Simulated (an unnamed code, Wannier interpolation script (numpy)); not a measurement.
# Strain and the Hall conductivities of LaZn

Aim: follow the Hall conductivities of LaZn as the cell is strained.

Method: PBE, plane waves, spinors with spin–orbit coupling; Wannier interpolation on the unnamed code's states.

### Step 1. The starting structure

It takes space group Pm-3m (No. 221, cubic). The conventional cell has a = 3.750 Å, b = 3.750 Å, c = 3.750 Å, α = 90.00°, β = 90.00°, γ = 90.00°. La has 8 Zn at 3.25 Å nearest. Zn has 8 La at 3.25 Å nearest. Farther neighbours are not listed.

The cell is taken from the Crystallography Open Database. 

### Step 2. SCF on spinors, the unnamed code

A spin Hall current needs spin–orbit coupling here, so the states are spinors from the start. The run fixes the density and the energy scale for the windows of the Wannier step. A path through the zone is solved too, as a test for the model.

The input, input.yaml:

```yaml
crystal:
  lattice:
    - [3.75, 0.0, 0.0]
    - [0.0, 3.75, 0.0]
    - [0.0, 0.0, 3.75]
  atoms:
    - { symbol: La, position: [0.5, 0.5, 0.5] }
    - { symbol: Zn, position: [0.0, 0.0, 0.0] }
kpoints:
  mp_grid: { grid: [6, 6, 6] }
  band_path:
    path:
      - [0.0, 0.0, 0.0]
      - [0.0, 0.5, 0.0]
      - [0.5, 0.5, 0.0]
      - [0.0, 0.0, 0.0]
      - [0.5, 0.5, 0.5]
      - [0.0, 0.5, 0.0]
    npoints: 15
scf:
  occupations: { method: fermi_dirac, width: 0.05 }
  n_extra_bands: 37
  max_iter: 120
hamiltonian:
  xc: pbe
magnetization:
  noncollinear: true
  spin_orbit: true
output:
  write_bands: true
  eigenvalues: true
checkpoint:
  write: ck
```

Launch:

```bash
dft run input.yaml --threads 4 --pin off --max-ram 9216MiB --backend cpu --events-out ev --progress --plain --runs-dir out
```

Numbers of over 12 decimals in the logs are rounded to 6 here.

What it wrote:

```text
scf.n_extra_bands = 37 over 23 filled bands (N_el = 23.0): the run solves 60 bands
Engine: dft, x86_64-unknown-linux-gnu
Pseudopotentials: kind: paw_fr
Pseudopotential: La, paw_fr, valence charge 11, recommended cutoff 420 eV (normal), La.paw#standard-fr
Pseudopotential: Zn, paw_fr, valence charge 12, recommended cutoff 420 eV (normal), Zn.paw#standard-fr
Functional definition: PBE
[...]
k-point 0: bands = [... 19 lower, 4.7526, 10.3725, 10.3725, 10.3725, 10.3725, 12.4081, 12.4081, 12.4081, ... 33 higher]
  k-point 1: bands = [... 19 lower, 5.1861, 10.4749, 10.4749, 10.5085, 10.5085, 12.2428, 12.2428, 12.3837, ... 33 higher]
  k-point 2: bands = [... 19 lower, 6.2824, 9.6183, 9.6183, 10.7180, 10.7180, 12.1274, 12.1274, 12.2013, ... 33 higher]
  k-point 19: bands = [... 19 lower, 8.6809, 8.6862, 8.6862, 8.6862, 8.6862, 9.1972, 9.1972, 12.5721, ... 33 higher]
[key lines of the parts left out:]
SCF converged after 9 iterations
Magnetization: |M| = 0.0000 μB,  M = (+0.0000, +0.0000, +0.0000) μB
Free energy (F): -9575.144886 eV
Fermi energy:    10.740259 eV
```

The job ended after 10 s (4 threads of Intel Xeon Platinum 8488C (Sapphire Rapids), shared host; peak memory 0.69 GiB; 35 s of CPU time).

Read from the output:

```
Fermi energy : 10.74 eV
```

The run, held to time reversal, converged; its Fermi energy lies at 10.74 eV on this program's zero.

### Step 3. The Wannier set

Hall sums need up to millions of k-points, far too many to solve directly. Wannier functions carry the Hamiltonian from a coarse mesh to any point. States in the frozen window are kept exactly on the mesh, and the wide outer window gives the s and p orbitals states to project on.

Trial orbitals: La 6s, La 6p, La 5d, La 4f, Zn 4s, Zn 4p and Zn 3d (50 spinor functions). The windows are counted from the Fermi energy of the run before: outer to 28.1 eV above it, frozen to 3.0 eV.

input.yaml, the sections that differ from step 2:

```yaml
kpoints:
  mp_grid: { grid: [6, 6, 6] }
checkpoint:
  read: ck
output:
  wannier:
    kmesh: [4, 4, 4]
    projections:
      - { species: La, l: s, shell: 6 }
      - { species: La, l: p, shell: 6 }
      - { species: La, l: d, shell: 5 }
      - { species: La, l: f, shell: 4 }
      - { species: Zn, l: s, shell: 4 }
      - { species: Zn, l: p, shell: 4 }
      - { species: Zn, l: d, shell: 3 }
    seedname: w
    disentanglement: { window: [3.49, 38.82], frozen_window: [3.49, 13.74] }
# crystal, scf, hamiltonian, magnetization: as in step 2
```

What it wrote:

```text
La: projections on atomic orbitals take those of the free atom [Kr 4d10] 4f0 5s2 5p6 5d1 6s2, of charge +0.00 (hamiltonian.pseudopotentials.projection_atoms); the dataset's partial waves leave at most 8.5e-6 of an orbital's norm unspanned inside its sphere
[...]
k-point 0: bands = [... 19 lower, 4.7527, 10.3725, 10.3725, 10.3725, 10.3725, 12.4081, 12.4081, 12.4081, ... 33 higher]
  k-point 1: bands = [... 19 lower, 5.1861, 10.4749, 10.4749, 10.5085, 10.5085, 12.2428, 12.2428, 12.3837, ... 33 higher]
  k-point 2: bands = [... 19 lower, 6.2824, 9.6183, 9.6183, 10.7180, 10.7180, 12.1274, 12.1274, 12.2012, ... 33 higher]
  k-point 19: bands = [... 19 lower, 8.6809, 8.6862, 8.6862, 8.6862, 8.6862, 9.1972, 9.1972, 12.5721, ... 33 higher]
[key lines of the parts left out:]
SCF converged after 2 iterations
Magnetization: |M| = 0.0000 μB,  M = (+0.0000, +0.0000, +0.0000) μB
Free energy (F): -9575.144886 eV
Fermi energy:    10.740254 eV
```

Wall time 12 s (4 threads); peak memory 0.78 GiB.

The run warns that some states missed the solver's threshold; the test on the path below shows whether that reached the model.

The run wrote the overlaps, projections and energies for the next step.

### Step 4. Interpolation on dense meshes

Now the model is summed over the zone. Several meshes show the convergence; the finer ones use the symmetry of the state to skip equivalent points.

A script picks the subspace from the projections, lowers the spread by a short descent, and takes spin and orbital operators from the orthonormalised projections. Pairs of states closer than 0.02 eV are damped in the spin and orbital sums (the key broadening serves the optics alone). Meshes are rounded to multiples of the Wannier mesh, and the results are averaged over the point group, which imposes its zeros and equalities. The tops of the windows are set anew from the energies on the Wannier mesh. 

The input, berry.in:

```
seed = w
model = projections
fermi_energy = 10.74026
temperature = 300
threads = 4
electrons = 15
meshes = 20 20 20  44 44 44  68 68 68
reduce_mesh = true
outer_window = 3.49 34.90
frozen_window = 3.49 13.74
subspace_iterations = 15
spread_steps = 150
start = atomic
broadening = 0.1
bands_file = bands.tsv
path = 0 0 0  0 0.5 0  0.5 0.5 0  0 0 0  0.5 0.5 0.5  0 0.5 0
check_window = 1.5
```

Launch:

```bash
python berry.py berry.in
```

What it wrote:

```text
Wannier interpolation of Berry-phase quantities

 bands 88, functions 50, k-points 64 (4 4 4), neighbours 6
 states in the outer window: 66 to 78; frozen: 30 to 36
 subspace: Omega_I = 48.4936 A^2 after 15 iterations; least singular value of the projections 5.27e-02; spread descent 150 steps; share on the trial orbitals 0.9942
 total spread 63.0283 A^2
   n      centre (A)                     spread (A^2)
   1    0.9483    1.6993    1.9386     2.0643
   2    1.7725    0.8920    1.8189     2.1579
   3    1.5953    1.6226    1.0313     2.0207
   4    1.6541    1.6316    2.7681     2.0708
   5    2.7154    1.5412    2.0168     1.9836
   6    2.8032    1.6158    1.7698     2.0624
[...]
sums are averaged over 96 operations of the point group (48 with time reversal)
 Fermi level of the model for 15 electrons at 300 K: 10.7803 eV (+40 meV from the typed one)

 bands on the path within 1.5 eV of the Fermi level: miss against the run's own, r.m.s. 15.1 meV, largest 55 meV (836 levels)
 model ready after 39 s

 anomalous Hall conductivity at the Fermi level (S/cm)
   mesh            T = 0: yz          zx          xy    |  T: yz          zx          xy       seconds   points summed
   20   20   20          0.0         0.0         0.0  |         0.0         0.0         0.0      17.5      8000
   44   44   44          0.0         0.0         0.0  |         0.0         0.0         0.0       7.6      3584
   68   68   68          0.0         0.0         0.0  |         0.0         0.0         0.0      22.1     10560
 mesh 20 20 20: spin Hall z:xy x:yz y:zx     446.9     446.9     446.9; orbital    2788.0    2788.0    2788.0; Nernst   0.000   0.000   0.000
 mesh 44 44 44: spin Hall z:xy x:yz y:zx     449.7     449.7     449.7; orbital    2814.1    2814.1    2814.1; Nernst   0.000   0.000   0.000
 mesh 68 68 68: spin Hall z:xy x:yz y:zx     455.5     455.5     455.5; orbital    2818.5    2818.5    2818.5; Nernst   0.000   0.000   0.000
 largest part removed by the averaging on the shifted mesh 20 20 20 (noise of model and mesh): ahc 10, shc 38, ohc 52

 at the Fermi level, T = 300 K: states below 14.999, density of states 1.939 /eV a cell
[...]
plasma energies xx yy zz (eV):    4.677    4.677    4.677
[...]
spin Hall conductivity ((hbar/e) S/cm); rows current, columns field
   x         0.0        0.0        0.0
             0.0        0.0      455.5
             0.0     -455.5        0.0
   y         0.0        0.0     -455.5
             0.0        0.0        0.0
           455.5        0.0        0.0
   z         0.0      455.5        0.0
          -455.5        0.0        0.0
             0.0        0.0        0.0
 orbital (atom-centred) Hall conductivity ((hbar/e) S/cm); rows current, columns field
   x         0.0        0.0        0.0
             0.0        0.0     2818.5
             0.0    -2818.5        0.0
   y         0.0        0.0    -2818.5
             0.0        0.0        0.0
          2818.5        0.0        0.0
   z         0.0     2818.5        0.0
         -2818.5        0.0        0.0
             0.0        0.0        0.0
[...]
done after 86 s
```

Wall time 87 s (4 threads); peak memory 0.51 GiB.

Counting electrons on the dense mesh moves the Fermi energy by +40 meV from the typed one; the mesh and smearing of the self-consistent run and the miss of the model all enter. All sums of the script use the moved value.

The model follows the run's bands within 1.5 eV of the Fermi energy to 15 meV r.m.s. and 55 meV at worst, inside the 50 and 400 meV that were set as limits.

On the meshes from coarse to fine the spin Hall component z:xy at 300 K reads 447, 450 and 456 (hbar/e) S/cm. The last step changes it by about 1 %, so at the Fermi energy the sum has settled for this model.

T = 300 K, mesh [68, 68, 68]. The spin Hall conductivity, z:xy = x:yz = y:zx by shift of the Fermi energy, zero at the neutral filling:

```tsv
shift of the Fermi energy (eV)	spin Hall conductivity, z:xy = x:yz = y:zx ((hbar/e) S/cm)
-1.50	2.9
-1.35	10.9
-1.20	33.4
-1.05	142
-0.95	256
-0.80	268
-0.65	281
-0.50	302
-0.35	354
-0.20	456
-0.05	475
0.00	456
0.05	389
0.20	116
0.35	11.6
0.50	-112
0.65	-126
0.80	-52.7
0.95	-80.4
1.05	-207
1.20	-112
1.35	244
1.50	404
```

### Step 5. SCF on spinors, the unnamed code

The cell is changed (volume strain +0.030, counted from the unstrained cell), and the chain is run anew.

The cell differs from the one that the last finished run ended in (a 3.750 → 3.787 Å, b 3.750 → 3.787 Å, c 3.750 → 3.787 Å).

input.yaml, the sections that differ from step 3:

```yaml
crystal:
  lattice:
    - [3.78713113, 0.0, 0.0]
    - [0.0, 3.78713113, 0.0]
    - [0.0, 0.0, 3.78713113]
  atoms:
    - { symbol: La, position: [0.5, 0.5, 0.5] }
    - { symbol: Zn, position: [0.0, 0.0, 0.0] }
kpoints:
  mp_grid: { grid: [6, 6, 6] }
  band_path:
    path:
      - [0.0, 0.0, 0.0]
      - [0.0, 0.5, 0.0]
      - [0.5, 0.5, 0.0]
      - [0.0, 0.0, 0.0]
      - [0.5, 0.5, 0.5]
      - [0.0, 0.5, 0.0]
    npoints: 15
output:
  write_bands: true
  eigenvalues: true
checkpoint:
  write: ck
# scf, hamiltonian, magnetization: as in step 3
```

Launch:

```bash
dft run input.yaml --threads 4 --pin off --max-ram 9216MiB --backend cpu --events-out ev --progress --plain --runs-dir out
```

What it wrote:

```text
[...]
Crystal: 2 atoms, lattice volume = 54.316 Å³
Basis set: ecut = 420 eV, 1045 PW (Γ)
Bands: 60, of which v1, the nominal top of the filled ones, is band 23 counted from 1 (22 counted from 0)
Symmetry: 48 space group operations + 48 with time reversal
[...]
k-points: 20 of 216
Projection manifold: j_resolved (fully-relativistic pseudo-atomic orbitals)
[...]
k-point 0: bands = [... 19 lower, 4.4479, 10.0235, 10.0235, 10.0235, 10.0235, 11.9612, 11.9612, 11.9612, ... 33 higher]
  k-point 1: bands = [... 19 lower, 4.8644, 10.1245, 10.1245, 10.1368, 10.1368, 11.8086, 11.8086, 11.9414, ... 33 higher]
  k-point 2: bands = [... 19 lower, 5.9280, 9.2301, 9.2301, 10.3642, 10.3642, 11.7234, 11.7234, 11.7908, ... 33 higher]
  k-point 19: bands = [... 19 lower, 8.3923, 8.3963, 8.3963, 8.3963, 8.3963, 8.8083, 8.8083, 12.1138, ... 33 higher]
[key lines of the parts left out:]
SCF converged after 9 iterations
Magnetization: |M| = 0.0000 μB,  M = (+0.0000, +0.0000, +0.0000) μB
Free energy (F): -9575.142979 eV
Fermi energy:    10.371711 eV
```

Elapsed: 9.3 s, on 4 threads; peak memory 0.7 GiB.

Read from the output:

```
Fermi energy : 10.37 eV
```

The run, held to time reversal, converged; its Fermi energy lies at 10.37 eV on this program's zero.

### Step 6. The Wannier set

The Wannier step is made anew for this run.

Trial orbitals: La 6s, La 6p, La 5d, La 4f, Zn 4s, Zn 4p and Zn 3d (50 spinor functions). The windows are counted from the Fermi energy of the run before: outer to 27.5 eV above it, frozen to 3.0 eV.

input.yaml, the sections that differ from step 5:

```yaml
kpoints:
  mp_grid: { grid: [6, 6, 6] }
checkpoint:
  read: ck
output:
  wannier:
    kmesh: [4, 4, 4]
    projections:
      - { species: La, l: s, shell: 6 }
      - { species: La, l: p, shell: 6 }
      - { species: La, l: d, shell: 5 }
      - { species: La, l: f, shell: 4 }
      - { species: Zn, l: s, shell: 4 }
      - { species: Zn, l: p, shell: 4 }
      - { species: Zn, l: d, shell: 3 }
    seedname: w
    disentanglement: { window: [3.16, 37.91], frozen_window: [3.16, 13.37] }
# crystal, scf, hamiltonian, magnetization: as in step 5
```

What it wrote:

```text
[...]
Crystal: 2 atoms, lattice volume = 54.316 Å³
Basis set: ecut = 420 eV, 1045 PW (Γ)
Bands: 60, of which v1, the nominal top of the filled ones, is band 23 counted from 1 (22 counted from 0)
Symmetry: 48 space group operations + 48 with time reversal
[...]
k-points: 20 of 216
Projection manifold: j_resolved (fully-relativistic pseudo-atomic orbitals)
[...]
k-point 0: bands = [... 19 lower, 4.4479, 10.0234, 10.0234, 10.0234, 10.0234, 11.9611, 11.9611, 11.9611, ... 33 higher]
  k-point 1: bands = [... 19 lower, 4.8644, 10.1245, 10.1245, 10.1368, 10.1368, 11.8086, 11.8086, 11.9413, ... 33 higher]
  k-point 2: bands = [... 19 lower, 5.9280, 9.2301, 9.2301, 10.3642, 10.3642, 11.7234, 11.7234, 11.7908, ... 33 higher]
  k-point 19: bands = [... 19 lower, 8.3923, 8.3963, 8.3963, 8.3963, 8.3963, 8.8083, 8.8083, 12.1137, ... 33 higher]
[key lines of the parts left out:]
SCF converged after 3 iterations
Magnetization: |M| = 0.0000 μB,  M = (+0.0000, +0.0000, +0.0000) μB
Free energy (F): -9575.142979 eV
Fermi energy:    10.371696 eV
```

The job ended after 10 s (4 threads; peak memory 0.79 GiB).

The run warns that some states missed the solver's threshold; the test on the path below shows whether that reached the model.

The run wrote the overlaps, projections and energies for the next step.

### Step 7. Sums over the zone

The script again builds its own model from the overlaps and sums it.

The input, berry.in:

```
seed = w
model = projections
fermi_energy = 10.37171
temperature = 300
threads = 4
electrons = 15
meshes = 20 20 20  44 44 44  68 68 68
reduce_mesh = true
outer_window = 3.16 33.96
frozen_window = 3.16 13.37
subspace_iterations = 15
spread_steps = 150
start = atomic
l_leaves_out = 2 6  # p shells of the metals
broadening = 0.05
bands_file = bands.tsv
path = 0 0 0  0 0.5 0  0.5 0.5 0  0 0 0  0.5 0.5 0.5  0 0.5 0
check_window = 1.5
```

Launch:

```bash
python berry.py berry.in
```

What it wrote:

```text
Wannier interpolation of Berry-phase quantities

 bands 88, functions 50, k-points 64 (4 4 4), neighbours 6
 states in the outer window: 66 to 78; frozen: 30 to 36
 subspace: Omega_I = 48.9795 A^2 after 15 iterations; least singular value of the projections 5.62e-02; spread descent 150 steps; share on the trial orbitals 0.9946
 total spread 63.5496 A^2
   n      centre (A)                     spread (A^2)
   1    2.8345    1.9796    2.0023     2.0736
   2    2.8515    1.7222    1.9378     2.1212
   3    2.2875    2.0872    1.1221     1.9710
   4    2.1414    1.5420    1.1232     1.9717
   5    1.0582    2.0874    2.1602     1.9712
   6    1.1358    1.4947    2.0201     1.9060
[...]
sums are averaged over 96 operations of the point group (48 with time reversal)
 Fermi level of the model for 15 electrons at 300 K: 10.4108 eV (+39 meV from the typed one)

 bands on the path within 1.5 eV of the Fermi level: miss against the run's own, r.m.s. 15.1 meV, largest 65 meV (925 levels)
 model ready after 35 s

 anomalous Hall conductivity at the Fermi level (S/cm)
   mesh            T = 0: yz          zx          xy    |  T: yz          zx          xy       seconds   points summed
   20   20   20          0.0         0.0         0.0  |         0.0         0.0         0.0      14.4      8000
   44   44   44          0.0         0.0         0.0  |         0.0         0.0         0.0       6.9      3584
   68   68   68          0.0         0.0         0.0  |         0.0         0.0         0.0      19.6     10560
 mesh 20 20 20: spin Hall z:xy x:yz y:zx     441.7     441.7     441.7; orbital    2901.7    2901.7    2901.7; Nernst   0.000   0.000   0.000
 mesh 44 44 44: spin Hall z:xy x:yz y:zx     432.6     432.6     432.6; orbital    2881.4    2881.4    2881.4; Nernst   0.000   0.000   0.000
 mesh 68 68 68: spin Hall z:xy x:yz y:zx     432.6     432.6     432.6; orbital    2884.7    2884.7    2884.7; Nernst   0.000   0.000   0.000
 largest part removed by the averaging on the shifted mesh 20 20 20 (noise of model and mesh): ahc 9, shc 37, ohc 52

 at the Fermi level, T = 300 K: states below 15.000, density of states 2.028 /eV a cell
[...]
plasma energies xx yy zz (eV):    4.513    4.513    4.513
[...]
spin Hall conductivity ((hbar/e) S/cm); rows current, columns field
   x         0.0        0.0        0.0
             0.0        0.0      432.6
             0.0     -432.6        0.0
   y         0.0        0.0     -432.6
             0.0        0.0        0.0
           432.6        0.0        0.0
   z         0.0      432.6        0.0
          -432.6        0.0        0.0
             0.0        0.0        0.0
 orbital (atom-centred) Hall conductivity ((hbar/e) S/cm); rows current, columns field
   x         0.0        0.0        0.0
             0.0        0.0     2884.7
             0.0    -2884.7        0.0
   y         0.0        0.0    -2884.7
             0.0        0.0        0.0
          2884.7        0.0        0.0
   z         0.0     2884.7        0.0
         -2884.7        0.0        0.0
             0.0        0.0        0.0
[...]
done after 76 s
```

Run time: 76 s. Hardware: 4 threads; peak memory 0.51 GiB.

Counting electrons on the dense mesh moves the Fermi energy by +39 meV from the typed one; the mesh and smearing of the self-consistent run and the miss of the model all enter. All sums of the script use the moved value.

The model follows the run's bands within 1.5 eV of the Fermi energy to 15 meV r.m.s. and 65 meV at worst, inside the 50 and 400 meV that were set as limits.

On the meshes from coarse to fine the spin Hall component z:xy at 300 K reads 442, 433 and 433 (hbar/e) S/cm. The last step changes it by under 1 %, so at the Fermi energy the sum has settled for this model.

(Part 1 of 2 ends here.)

[Logs and program files are shortened in this print: banners, set-up blocks, solver, clock and traceback lines can be left out without a mark of their own.]

[Logs are printed without paths, hosts, clocks, repeated set-up lines and the standing remarks that a program may print on its own settings, such as how far it seeks lower states.]

[Hosts, paths, dates, database ids (printed as entryN), source tags and the programs' standing remarks are cut or masked in the printed files.]

[Where a cell is said to come from a database of computed structures, the database is the Materials Project.]

[Lattice constants of own cells that a recipe calls measured were typed without a cited source.]
